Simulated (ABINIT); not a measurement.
# A GW chain in ABINIT: GaS (P6_3/mmc), part 3 of 3

Wanted: ground state, empty states, screening and self-energy for GaS (P6_3/mmc).

ABINIT 10.8.3; PBE and many-body steps on it, plane waves. Known limits of the many-body steps: not at the basis limit; no spin-orbit coupling; coarse k mesh.

So far. Step 4 (Empty states on the mesh, 3×3×1 mesh, 167 bands): On this mesh the gap is 1.643 eV. The earlier step found 1.581 eV, so this mesh misses an edge. Step 5 (Screening, 3×3×1 mesh, 153 bands, screening to 87.1 eV): Local fields lower ε∞ by 13 %. On a Γ-centred mesh this coarse the value itself is usually too large, while a short band sum pulls it down.

**6. Self-energy, 3×3×1 mesh, 153 bands, screening to 87.1 eV**

The self-energy is evaluated for the states that the input lists, and the levels follow from it, in one-shot runs by the linearised quasiparticle equation.

This step: G0W0 on PBE, plane waves, norm-conserving pseudopotentials.

File run.abi:

```
acell 3*1.0 Angstrom
rprim 
  3.585000000019 -0.000000000004 0.000000000000
  -1.792500000006 3.104701072586 0.000000000000
  0.000000000000 0.000000000000 15.500000000000
ntypat 2
znucl 31 16
natom 8
typat 1 1 1 1 2 2 2 2
xred 
  0.333333333333 0.666666666667 0.170000000000
  0.666666666667 0.333333333333 0.670000000000
  0.333333333333 0.666666666667 0.330000000000
  0.666666666667 0.333333333333 0.830000000000
  0.333333333333 0.666666666667 0.600000000000
  0.666666666667 0.333333333333 0.100000000000
  0.333333333333 0.666666666667 0.900000000000
  0.666666666667 0.333333333333 0.400000000000
pp_dirpath "pseudos"
pseudos "Ga.upf, S.upf"
ecut 45
ngkpt 3 3 1
nshiftk 1
shiftk 0 0 0
kptopt 1
chksymbreak 0
istwfk *1
occopt 1
irdwfk 1
optdriver 4
nband 153
gwcalctyp 0
ecutsigx 45
symsigma 1
nkptgw 1
kptgw 
  0.0000000000 0.0000000000 0.0000000000
bdgw 
  52 56
ecuteps 3.2
irdscr 1
ppmodel 1
indata_prefix "in"
outdata_prefix "out"
tmpdata_prefix "tmp"
```

On the command line:

```bash
OMP_NUM_THREADS=1 mpirun -n 4 abinit run.abi > log
```

Numbers of over 12 decimals in the logs are rounded to 6 here.

Output:

```text
.Version 10.8.3 of ABINIT. v10.8.2 released Aug 2026.

 Symmetries : space group P6_3/m m c (#194); Bravais hP (primitive hexag.)
[... echo of the input left out ...]
== DATASET  1 ==================================================================
-   mpi_nproc: 4, omp_nthreads: 1 (-1 if OMP is not activated)

--- !DatasetInfo
iteration_state: {dtset: 1, }
dimensions: {natom: 8, nkpt: 3, mband: 153, nsppol: 1, nspinor: 1, nspden: 1, mpw: 16842, }
cutoff_energies: {ecut:  45.0, pawecutdg:  -1.0, }
electrons: {nelect:   1.08000000E+02, charge:   0.00000000E+00, occopt:   1.00000000E+00, tsmear:   1.00000000E-02, }

 SIGMA: Calculation of the GW corrections

 Based on a program developped by R.W. Godby, V. Olevano, G. Onida, and L. Reining.
 Incorporated in ABINIT by V. Olevano, G.-M. Rignanese, and M. Torrent.
.Using double precision arithmetic ; gwpc =  8

[... cell and pseudopotentials left out ...]
--------------------------------------------------------------------------------

 ==== K-mesh for the wavefunctions ====
 Number of points in the irreducible wedge :     3
[... list of points left out ...]
 Together with 24 symmetry operations and time-reversal symmetry
 yields     9 points in the full Brillouin Zone.

 ==== Q-mesh for screening function ====
 Number of points in the irreducible wedge :     3
[... list of points left out ...]
 Together with 24 symmetry operations and time-reversal symmetry
 yields     9 points in the full Brillouin Zone.

 vcoul_init : cutoff-mode = AUXILIARY_FUNCTION
 q-points for optical limit:   1
     1)      0.000010    0.000020    0.000030
 setmesh: FFT mesh size selected  =    36x   36x  180
          total number of points  =       233280

 Number of electrons calculated from density =  108.0000; Expected =  108.0000
 average of density, n =  0.092766
 r_s =    1.3704
 omega_plasma =   29.3798 [eV]

 === KS Band Gaps ===
  >>>> For spin  1
   Minimum direct gap =   1.6429 [eV], located at k-point      :   0.0000  0.0000  0.0000
   Fundamental gap    =   1.6429 [eV], Top of valence bands at :   0.0000  0.0000  0.0000
                                       Bottom of conduction at :   0.0000  0.0000  0.0000
 SIGMA fundamental parameters:
 PLASMON POLE MODEL  1
 number of plane-waves for SigmaX                16751
 number of plane-waves for SigmaC and W            329
 number of plane-waves for wavefunctions         16751
 number of bands                                   153
 number of independent spin polarizations            1
 number of spinorial components                      1
 number of k-points in IBZ                           3
 number of q-points in IBZ                           3
 number of symmetry operations                      24
 number of k-points in BZ                            9
 number of q-points in BZ                            9
 number of frequencies for dSigma/dE                 9
 frequency step for dSigma/dE [eV]                0.25
 number of omega for Sigma on real axis              0
 max omega for Sigma on real axis  [eV]           0.00
 zcut for avoiding poles [eV]                     0.10

 EPSILON^-1 parameters (SCR file):
 dimension of the eps^-1 matrix on file            329
 dimension of the eps^-1 matrix used               329
 number of plane-waves for wavefunctions         16751
 number of bands                                   153
 number of q-points in IBZ                           3
 number of frequencies                               2
 number of real frequencies                          1
 number of imag frequencies                          1

 matrix elements of self-energy operator (all in [eV])

 Perturbative Calculation

--- !SelfEnergy_ee
iteration_state: {dtset: 1, }
kpoint     : [   0.000,    0.000,    0.000, ]
spin       : 1
KS_gap     :    1.643
QP_gap     :    2.771
Delta_QP_KS:    1.128
data: !SigmaeeData |
     Band     E0 <VxcDFT>   SigX SigC(E0)      Z dSigC/dE  Sig(E)    E-E0       E
       52   3.104 -14.314 -17.624   2.826   0.777  -0.288 -14.690  -0.376   2.728
       53   3.104 -14.314 -17.624   2.826   0.777  -0.288 -14.690  -0.376   2.728
       54   4.529 -13.445 -15.735   1.912   0.785  -0.275 -13.742  -0.297   4.232
       55   6.172 -12.608  -8.033  -3.534   0.799  -0.252 -11.777   0.831   7.003
       56   6.873 -12.992  -8.246  -3.605   0.794  -0.260 -12.086   0.905   7.778

== END DATASET(S) ==============================================================
================================================================================

 -outvars: echo values of variables after computation  --------
           etotal      0.0000000000E+00
            nband         153
             nkpt           3
          spgroup         194
 [... the other variables as echoed above ...]

 Calculation completed.
```

Wall time 11 s (4 MPI ranks of AMD EPYC 9R14 (Zen 4), shared host); peak memory 1.8 GiB; 41 s of CPU time.

Numbers from this step:

- G0W0 gap on the points computed: 2.771 eV
- starting gap on the mesh: 1.643 eV
- k of the valence top: 0, 0, 0
- k of the conduction bottom: 0, 0, 0
- Z at the valence top: 0.785
- Z at the conduction bottom: 0.799
- least direct G0W0 gap on the computed points: 2.771 eV

The gap on the mesh goes from 1.64 eV to 2.77 eV, a correction of +1.13 eV. The start differs from the 1.58 eV found before because the two sample other k points.

Limits: finite bands, cutoff and mesh; no spin-orbit coupling; coarse k mesh. v1 is the top filled band, c1 the lowest empty one. The levels before and after the correction (eV, zero at the valence-band top of each column):

```
           conduction bottom  valence top
Kohn-Sham               1.64         0.00
     G0W0               2.77         0.00
```

```
             level  energy (eV)
Kohn-Sham  Γ v3-v2       -1.425
Kohn-Sham     Γ v1        0.000
Kohn-Sham     Γ c1        1.643
Kohn-Sham     Γ c2        2.344
     G0W0  Γ v3-v2       -1.504
     G0W0     Γ v1        0.000
     G0W0     Γ c1        2.771
     G0W0     Γ c2        3.546
```

**7. Where the time went**

Times are wall times on the hardware named with each run, good to a factor of about two.

```
                          step     time  share  memory (GiB)
                  ground state  2.2 min   21 %          0.83
bands along the symmetry lines  4.3 min   41 %          0.94
      empty states on the mesh  2.3 min   22 %           0.5
                     screening     90 s   14 %           2.3
                   self-energy     11 s    2 %           1.8
```

**8. Outcome**

```yaml
pbe_gap: 1.58 eV, indirect
g0w0_gap_on_the_mesh: 2.77 eV
g0w0_gap_over_the_zone_rigid_shift: 2.71 eV
gw_settings: 3×3×1 mesh, 153 bands, screening to 87.1 eV, Godby-Needs plasmon pole
known_limits: not at the basis limit; no spin-orbit coupling; coarse k mesh
```

What this shows: G0W0 moves the gap on the mesh from 1.64 eV to 2.77 eV (+1.13 eV), with Z of 0.79 and 0.80 at the edges. The mesh misses the band edges by 0.06 eV in all; a rigid shift gives 2.71 eV for the zone. Local fields lower the RPA ε∞ on this mesh from 11.03 to 9.63; a Γ-centred mesh this coarse tends to raise both, most where the direct gap is narrow, while a short band sum lowers them. Only 1 of the mesh's irreducible points was corrected, so a valley elsewhere could overtake. The dearest step here is «bands along the symmetry lines». Against experiment, by G0W0@PBE: the direct gap of 2.77 eV lies −0.28 eV from the measured 3.05 eV (direct, 77 K, quoted 2022); the gap of 2.71 eV lies +0.13 eV from the measured 2.58 eV (indirect, 300 K, 2024); the gap of 2.71 eV lies +0.19 eV from the measured 2.52 eV (optical, 2022). An exciton line or allowed optical edge lies below the quasiparticle gap by the binding energy; a forbidden edge can push the onset above it. The calculation has static nuclei and no excitons; a measured gap holds zero-point and thermal motion, which mostly lowers it. Bands and cutoff are finite, so the gap is not at the basis limit. The miss can reach some tenths of an eV and take either sign; the mesh is an error of its own. In the G0W0 run levels were corrected at 1 k point alone, so a gap called «on the mesh» is the least over those, and an edge elsewhere would be missed. A denser mesh or path gives a starting gap of 1.58 eV: the GW mesh misses a band edge, so its gaps are not the fundamental one. The 3×3×1 mesh is coarse for this cell, which bears on the long-range parts of exchange and screening. The many-body steps are scalar-relativistic: spin-orbit coupling is not in them.

[Paths, hosts, dates, memory and timing lines, banners, echoed tables and standing remarks are left out of the program output.]

[Logs are printed without paths, hosts, clocks, repeated set-up lines and the standing remarks that a program may print on its own settings, such as how far it seeks lower states.]

[Runs of the session that timed out or met a known fault of the program may be left out.]

[Hosts, paths, dates, database ids (printed as entryN), source tags and the programs' standing remarks are cut or masked in the printed files.]

[G0W0 gaps are taken among the corrected bands and points alone; a level outside them can change the order at an edge.]

[Where the unnamed code stands beside ABINIT at settings called matched, ABINIT's density can come from a denser mesh and the files from another edition; pairs whose starting gaps differed by over 0.03 eV were left out, so agreement reads better than it is.]
